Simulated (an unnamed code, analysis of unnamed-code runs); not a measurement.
# Optical absorption band of the F centre in BaF2 (HSE06 on PBE structures)

How near does this set-up come to the measured optical absorption band? Subject: F centre in BaF2. Set-up: HSE06 on PBE structures, 96-site cell, PBE lattice, 420 eV, k: the zone centre alone, difference of Kohn-Sham levels. The model is a cell of 96 host atoms with 1 F taken out. No excited state is computed here: the difference of two Kohn–Sham levels of the ground state stands in for the transition energy. Exact exchange opens the gap, stiffens bonds and lessens the self-interaction error, at many times the cost.

**The experiment.** Vertical absorption energy: 2.03 eV, by optical absorption (quoted in “Electron-hole and exciton processes in CaF2, SrF2, and BaF2 crystals (Review)”, 2024, P.A. Rodnyi, quoting earlier work (2008)).

Method: plane-wave PAW DFT, PBE; relaxation of all atoms of a defect supercell, in the unnamed code.

**1. The starting structure**

The cell holds 95 atoms: 32 Ba and 63 F. Cell: a = 12.492 Å, b = 12.492 Å, c = 12.492 Å, α = 90.0°, β = 90.0°, γ = 90.0°. It derives from BaF2 (space group Fm-3m). Nearest the centre at fractional (0.375, 0.375, 0.375): Ba84 at 2.70 Å, Ba49 at 2.70 Å, Ba15 at 2.70 Å, Ba26 at 2.70 Å, F19 at 3.12 Å, F30 at 3.12 Å, F53 at 3.12 Å, F6 at 3.12 Å.

The host's primitive cell comes from a first run (plane-wave PAW DFT, PBE; relaxation of the host's cell and atoms): vectors of 4.417, 4.417 and 4.417 Å. That is 20.31 Å³ an atom, 2.2 % over the diffraction cell's volume. The supercell is built on it.

**2. Relaxation, charge 0**

Every later number rests on the structure around the defect, so the atoms are relaxed at the host's lattice first.

Input file relax/input.yaml:

```yaml
relax:
  f_tol: 0.02
  max_steps: 80
  escape_saddle: false
crystal:
  lattice:
    - [12.4919824, 0.0, 0.0]
    - [0.0, 12.4919824, 0.0]
    - [0.0, 0.0, 12.4919824]
  atoms:
    - { symbol: Ba, position: [0.0, 0.0, 0.0] }
    - { symbol: Ba, position: [0.0, 0.25, 0.25] }
    - { symbol: Ba, position: [0.25, 0.0, 0.25] }
    - { symbol: Ba, position: [0.25, 0.25, 0.0] }
    - { symbol: F, position: [0.125, 0.125, 0.125] }
    - { symbol: F, position: [0.125, 0.375, 0.375] }
    - { symbol: F, position: [0.375, 0.125, 0.375] }
    - { symbol: F, position: [0.375, 0.375, 0.125] }
    - { symbol: F, position: [0.125, 0.125, 0.375] }
    - { symbol: F, position: [0.125, 0.375, 0.125] }
    - { symbol: F, position: [0.375, 0.125, 0.125] }
[... 3 atom lines left out ...]
    - { symbol: Ba, position: [0.25, 0.25, 0.5] }
    - { symbol: F, position: [0.125, 0.125, 0.625] }
[... 2 atom lines left out ...]
    - { symbol: F, position: [0.375, 0.375, 0.625] }
[... 1 atom line left out ...]
    - { symbol: F, position: [0.125, 0.375, 0.625] }
    - { symbol: F, position: [0.375, 0.125, 0.625] }
    - { symbol: F, position: [0.375, 0.375, 0.875] }
[... 2 atom lines left out ...]
    - { symbol: Ba, position: [0.25, 0.5, 0.25] }
[... 1 atom line left out ...]
    - { symbol: F, position: [0.125, 0.625, 0.125] }
[... 1 atom line left out ...]
    - { symbol: F, position: [0.375, 0.625, 0.375] }
[... 1 atom line left out ...]
    - { symbol: F, position: [0.125, 0.625, 0.375] }
[... 1 atom line left out ...]
    - { symbol: F, position: [0.375, 0.625, 0.125] }
    - { symbol: F, position: [0.375, 0.875, 0.375] }
    - { symbol: Ba, position: [0.0, 0.5, 0.5] }
[... 1 atom line left out ...]
    - { symbol: Ba, position: [0.25, 0.5, 0.75] }
    - { symbol: Ba, position: [0.25, 0.75, 0.5] }
    - { symbol: F, position: [0.125, 0.625, 0.625] }
[... 5 atom lines left out ...]
    - { symbol: F, position: [0.375, 0.625, 0.625] }
[... 2 atom lines left out ...]
    - { symbol: Ba, position: [0.5, 0.25, 0.25] }
[... 2 atom lines left out ...]
    - { symbol: F, position: [0.625, 0.125, 0.125] }
    - { symbol: F, position: [0.625, 0.375, 0.375] }
[... 2 atom lines left out ...]
    - { symbol: F, position: [0.625, 0.125, 0.375] }
    - { symbol: F, position: [0.625, 0.375, 0.125] }
[... 1 atom line left out ...]
    - { symbol: F, position: [0.875, 0.375, 0.375] }
    - { symbol: Ba, position: [0.5, 0.0, 0.5] }
    - { symbol: Ba, position: [0.5, 0.25, 0.75] }
[... 1 atom line left out ...]
    - { symbol: Ba, position: [0.75, 0.25, 0.5] }
    - { symbol: F, position: [0.625, 0.125, 0.625] }
[... 4 atom lines left out ...]
    - { symbol: F, position: [0.625, 0.375, 0.625] }
[... 2 atom lines left out ...]
    - { symbol: Ba, position: [0.5, 0.5, 0.0] }
    - { symbol: Ba, position: [0.5, 0.75, 0.25] }
    - { symbol: Ba, position: [0.75, 0.5, 0.25] }
[... 1 atom line left out ...]
    - { symbol: F, position: [0.625, 0.625, 0.125] }
[... 3 atom lines left out ...]
    - { symbol: F, position: [0.625, 0.625, 0.375] }
[... 3 atom lines left out ...]
    - { symbol: Ba, position: [0.5, 0.5, 0.5] }
[... 3 atom lines left out ...]
    - { symbol: F, position: [0.625, 0.625, 0.625] }
[... 6 atom lines left out ...]
    - { symbol: F, position: [0.875, 0.875, 0.875] }
basis:
  ecutwfc: 420
  xc_grid: 2
hamiltonian:
  xc: pbe
kpoints:
  mp_grid: { grid: [1, 1, 1] }
magnetization:
  spin_polarized: true
  initial_magnetization: 1
  spin_locking: { lock_magnetization: hard }
scf:
  occupations: { method: fermi_dirac, width: 0.01 }
  max_iter: 120
output:
  forces: true
checkpoint:
  write: "../relax.run"
  compress: false
  write_wavefunctions: true
  write_every: 100000
```

Command:

```console
> dft run input.yaml --threads 32 --pin off --max-ram 84787MiB --backend cuda --events-out ev --progress --plain --runs-dir out --max-vram 78GiB
```

Numbers of over 12 decimals in the logs are rounded to 6 here.

The log of the run:

```text
Engine: dft, aarch64-unknown-linux-gnu
[...]
Pseudopotential: Ba, paw, valence charge 10, recommended cutoff 420 eV (normal), Ba.paw
Pseudopotential: F, paw, valence charge 7, recommended cutoff 420 eV (normal), F.paw
Functional definition: PBE
[...]
Crystal: 95 atoms, lattice volume = 1949.369 Å³
Basis set: ecut = 420 eV, 38089 PW (Γ), exchange–correlation on 180×180×180 points (8 copies of the dense FFT grid, shifted against one another)
Bands: 476, of which v1, the nominal top of the filled ones, is band 381 counted from 1 (380 counted from 0)
[...]
Space group: P-43m (ITA 215), of the structure as read, at distance tolerance 1.2e-4 Å
[...]
k-points: 1
[...]
Functional: x = pbe(κ = 0.804, μ = 0.219515), c = pbe(β = 0.066725)
SCF iter   1: F=—  HF=-241600.131635 eV  |Δ(HF+E_count)|=         —  Δρ=7.25e-2 (↑7.25e-2 ↓7.18e-2)  dr2=3.70e2  dr2_m=5.29e-2  M=1.000 μB ∫|m|=1.099 μB  Hψ=5422
[...]
SCF 4 converged in 6 iterations: F = -241505.134299 eV  dr2 = 3.36e-8
[...]
relax step   4: F+E_penalty+E_count = -241505.13429940 eV  Δ(F+E_penalty+E_count) = -8.325e-4 eV  max|allowed force component| = 3.787e-3 eV/Å  Δτ_max = 0.0060 Å  (6 SCF iters, accepted)
[...]
SCF converged after 6 iterations
[...]
Magnetization: 1.0000 μB (381.0000 up, 380.0000 down)
Absolute magnetization: 1.0122 μB (∫|ρ↑−ρ↓|, with the PAW one-centre terms)
[...]
Free energy (F): -241505.134299 eV
[...]
Fermi energy:    8.851719 (↑ 9.112082, ↓ 6.082751) eV
--- Per-component energies (eV) ---
[...]
--- Forces (eV/Å), atoms counted from 1 ---
[...]
--- Band table (eV) ---
[...]
--- Relaxed structure (4 steps of the walk, 3 accepted, 0 SCFs on fresh bases) ---
[...]
```

Wall time 8.3 s (1 × NVIDIA GB200 with 32 threads of Arm Neoverse V2, shared host); peak memory 1.7 GiB.

Step by step:

```csv
step,energy less that of the first step (eV),largest force component (eV/Å)
1,0.0000,0.1497
2,0.2364,0.4534
3,-0.0263,0.0250
4,-0.0272,0.0038
```

Relaxation step 2 was tried and not accepted.

The atoms that moved most (Å):

| atom | dx | dy | dz | length |
| --- | --- | --- | --- | --- |
| Ba84 | 0.027 | 0.027 | 0.027 | 0.047 |
| Ba26 | -0.027 | 0.027 | -0.027 | 0.047 |
| Ba49 | 0.027 | -0.027 | -0.027 | 0.047 |
| Ba15 | -0.027 | -0.027 | 0.027 | 0.047 |
| F16 | -0.015 | -0.015 | 0.015 | 0.026 |
| F52 | 0.015 | -0.015 | -0.015 | 0.026 |
| F28 | -0.015 | 0.015 | -0.015 | 0.026 |
| F88 | 0.015 | 0.015 | 0.015 | 0.026 |

The atoms nearest to the centre after the run:

```
atom  distance (Å)
Ba84         2.752
Ba26         2.752
Ba15         2.752
Ba49         2.752
 F30         3.107
 F19         3.107
 F53         3.107
  F6         3.107
  F7         3.107
  F8         3.107
```

This step gave:

- free energy: -241505.1343 eV
- total moment: 1 μB
- integral of the absolute spin density: 1.012 μB
- spin contamination: 3.80e-4

The relaxation ends 0.3 meV an atom lower, with a largest force component of 0.0038 eV/Å.

**3. Ground state**

Both spins' levels are needed to pick the two between which the electron moves, so the ground state is solved with empty bands.

This step: plane-wave PAW DFT, HSE06; single point of a defect supercell on the structure relaxed with PBE.

Input file ground/input.yaml:

```yaml
crystal:
  lattice:
    - [12.4919824, 0.0, 0.0]
    - [0.0, 12.4919824, 0.0]
    - [0.0, 0.0, 12.4919824]
  atoms:
    - { symbol: Ba, position: [3.5347e-05, 3.5347e-05, 3.5347e-05] }
    - { symbol: Ba, position: [0.000271989, 0.250067479, 0.250067479] }
[... 3 atom lines left out ...]
    - { symbol: F, position: [0.126252689, 0.375, 0.375] }
    - { symbol: F, position: [0.375, 0.126252689, 0.375] }
    - { symbol: F, position: [0.375, 0.375, 0.126252689] }
[... 6 atom lines left out ...]
    - { symbol: Ba, position: [0.247810474, 0.247810474, 0.502189526] }
[... 3 atom lines left out ...]
    - { symbol: F, position: [0.375, 0.375, 0.623747311] }
[... 6 atom lines left out ...]
    - { symbol: Ba, position: [0.247810474, 0.502189526, 0.247810474] }
[... 3 atom lines left out ...]
    - { symbol: F, position: [0.375, 0.623747311, 0.375] }
[... 18 atom lines left out ...]
    - { symbol: Ba, position: [0.502189526, 0.247810474, 0.247810474] }
[... 3 atom lines left out ...]
    - { symbol: F, position: [0.623747311, 0.375, 0.375] }
[... 2 atom lines left out ...]
    - { symbol: F, position: [0.625456203, 0.124543797, 0.374417729] }
[... 23 atom lines left out ...]
    - { symbol: F, position: [0.625456203, 0.625456203, 0.375582271] }
[... 3 atom lines left out ...]
    - { symbol: Ba, position: [0.502189526, 0.502189526, 0.502189526] }
[... 10 atom lines left out ...]
    - { symbol: F, position: [0.875, 0.875, 0.875] }
basis:
  ecutwfc: 420
  xc_grid: 2
hamiltonian:
  xc: hse06
kpoints:
  mp_grid: { grid: [1, 1, 1] }
magnetization:
  spin_polarized: true
  initial_magnetization: 1
  spin_locking: { lock_magnetization: hard }
scf:
  occupations: { method: fermi_dirac, width: 0.01 }
  max_iter: 120
  n_extra_bands: 30
  lower_state_search: "off"
output:
  forces: true
  eigenvalues: true
checkpoint:
  read: "../relax.run"
  write: "../ground.run"
  compress: false
  write_wavefunctions: true
  write_every: 100000
```

The log of the run:

```text
Warning: the band count 411 (scf.n_extra_bands) hosts the net moment |M| = 1.0000 μB (N_el = 761) but caps the reachable moment at 2·n_bands − N_el = 61.0000 μB, below the 476 bands that the automatic [...]
Warning: checkpoint.read: hamiltonian.xc differs: saved pbe, current hse06; the SCF iterates under this deck's functional from the saved state
[...]
Crystal: 95 atoms, lattice volume = 1949.369 Å³
Basis set: ecut = 420 eV, 38089 PW (Γ), exchange–correlation on 180×180×180 points (8 copies of the dense FFT grid, shifted against one another)
Bands: 411, of which v1, the nominal top of the filled ones, is band 381 counted from 1 (380 counted from 0)
[...]
hybrid outer 2: dexx = +1.116e-5 eV, tail = 1.57e-7 eV, Δε = 1.18e-3 eV (about 2.10e-5 eV left of the loop's levels), ΔF = 1.33e-3 eV/Å (tail 3.30e-4)
[...]
hybrid SCF converged: 2 outer / 15 inner (+4 warm-up), last move |dexx| = 1.12e-5 eV, tail = 1.57e-7 eV
Magnetization: 1.0000 μB (381.0000 up, 380.0000 down)
Absolute magnetization: 1.0173 μB (∫|ρ↑−ρ↓|, with the PAW one-centre terms)
[...]
Free energy (F): -241650.686111 eV
[...]
Fermi energy:    8.875986 (↑ 9.137183, ↓ 5.489833) eV
[...]
--- Forces (eV/Å), atoms counted from 1 ---
[...]
--- Band table (eV) ---
[...]
```

The job ended after 18 s (1 × NVIDIA GB200 with 32 threads; peak memory 2.6 GiB).

Numbers from this step:

| Property | Result |
| --- | --- |
| free energy | -241650.6861 eV |
| total moment | 1 μB |
| integral of the absolute spin density | 1.017 μB |
| spin contamination | 2.96e-4 |

**4. Ground state at the level of the structure**

The ground state is solved at the level of the structure too, which shows how far its levels are spread.

This step: plane-wave PAW DFT, PBE; single point of a defect supercell.

ground_geo/input.yaml, as its differences from ground/input.yaml of step 3:

```diff
@@ -36,3 +36,3 @@
 hamiltonian:
-  xc: hse06
+  xc: pbe
 kpoints:
@@ -51,5 +51,6 @@
   eigenvalues: true
+  eigenstates: { localisation: true }
 checkpoint:
   read: "../relax.run"
-  write: "../ground.run"
+  write: "../ground_geo.run"
   compress: false
```

The log of the run:

```text
[...]
Crystal: 95 atoms, lattice volume = 1949.369 Å³
Basis set: ecut = 420 eV, 38089 PW (Γ), exchange–correlation on 180×180×180 points (8 copies of the dense FFT grid, shifted against one another)
Bands: 411, of which v1, the nominal top of the filled ones, is band 381 counted from 1 (380 counted from 0)
[...]
k-points: 1
[...]
SCF iter   2: F=-241505.134299 eV  HF=-241505.134299 eV  |Δ(HF+E_count)|=   8.73e-9  Δρ=4.17e-7 (↑4.17e-7 ↓3.82e-7)  dr2=2.17e-8  dr2_m=9.70e-11  M=1.000 μB ∫|m|=1.010 μB  Hψ=1520
SCF 1 converged in 2 iterations: F = -241505.134299 eV  dr2 = 2.17e-8
[...]
SCF converged after 2 iterations
[...]
Magnetization: 1.0000 μB (381.0000 up, 380.0000 down)
Absolute magnetization: 1.0122 μB (∫|ρ↑−ρ↓|, with the PAW one-centre terms)
[...]
Free energy (F): -241505.134299 eV
[...]
Fermi energy:    8.851704 (↑ 9.112075, ↓ 6.082743) eV
[...]
--- Forces (eV/Å), atoms counted from 1 ---
[...]
--- Band table (eV) ---
[...]
```

Run time: 2.6 s. Hardware: 1 × NVIDIA GB200 with 32 threads; peak memory 1.7 GiB.

Numbers from this step:

- free energy: -241505.1343 eV
- total moment: 1 μB
- integral of the absolute spin density: 1.012 μB
- spin contamination: 3.80e-4

States next to the filling edge at the first k-point, on the run's own zero (eigenstates.tsv). The participation number counts the atoms that a state is spread over, of 95; bands count from 0.

```
spin  band  energy (eV)  occupation  participation  largest share on  share
down   374        2.887        1.00           47.9                F8   0.04
down   375        2.887        1.00           45.4               F68   0.04
down   376        2.887        1.00           47.9               F19   0.04
down   377        2.890        1.00           45.7               F59   0.05
down   378        2.890        1.00           45.9               F23   0.05
down   379        2.890        1.00           42.4               F35   0.06
down   380        9.255        0.00           25.5              Ba15   0.08
down   381        9.977        0.00           44.6              Ba15   0.06
down   382       10.082        0.00           61.9              Ba15   0.05
down   383       10.082        0.00           57.1              Ba49   0.05
down   384       10.082        0.00           58.9              Ba15   0.05
  up   375        2.886        1.00           47.6               F66   0.04
  up   376        2.886        1.00           48.5               F33   0.04
  up   377        2.889        1.00           46.2               F35   0.05
  up   378        2.889        1.00           46.6               F59   0.05
  up   379        2.889        1.00           42.3               F23   0.06
  up   380        8.448        1.00           10.3              Ba15   0.14
  up   381        9.776        0.00           86.9              Ba15   0.02
  up   382       10.027        0.00           39.0              Ba15   0.07
  up   383       10.027        0.00           40.4              Ba49   0.07
  up   384       10.027        0.00           39.6              Ba84   0.07
  up   385       10.312        0.00           57.7              Ba62   0.04
```

Under PBE at the zone centre alone, the highest filled state is spin up, spread over 10 of 95 atoms, and the lowest empty one, 0.81 eV above it, is spin down, spread over 25 of 95 atoms.

The atoms' spheres hold 0.15 of the 1 μB, none over 0.03 μB.

**5. Outcome**

| Property | Result |
| --- | --- |
| difference of the two Kohn–Sham levels, taken for the vertical absorption energy | 2.25 eV |
| time of the whole chain | 32 s on 32 threads and a graphics card |

Difference of the two Kohn–Sham levels, taken for the vertical absorption energy: computed 2.25 eV, measured 2.03 eV; 0.22 eV above the measurement. The measured peak is a vertical transition broadened by phonons. Limits: the structure comes from another functional than the final numbers.

[Logs are printed without paths, hosts, clocks, repeated set-up lines and the standing remarks that a program may print on its own settings, such as how far it seeks lower states.]

[Hosts, paths, dates, database ids (printed as entryN), source tags and the programs' standing remarks are cut or masked in the printed files.]

[For some hosts the program warned that the k-mesh of the response run may be too coarse for force constants and the static dielectric constant; such warnings are not shown here.]
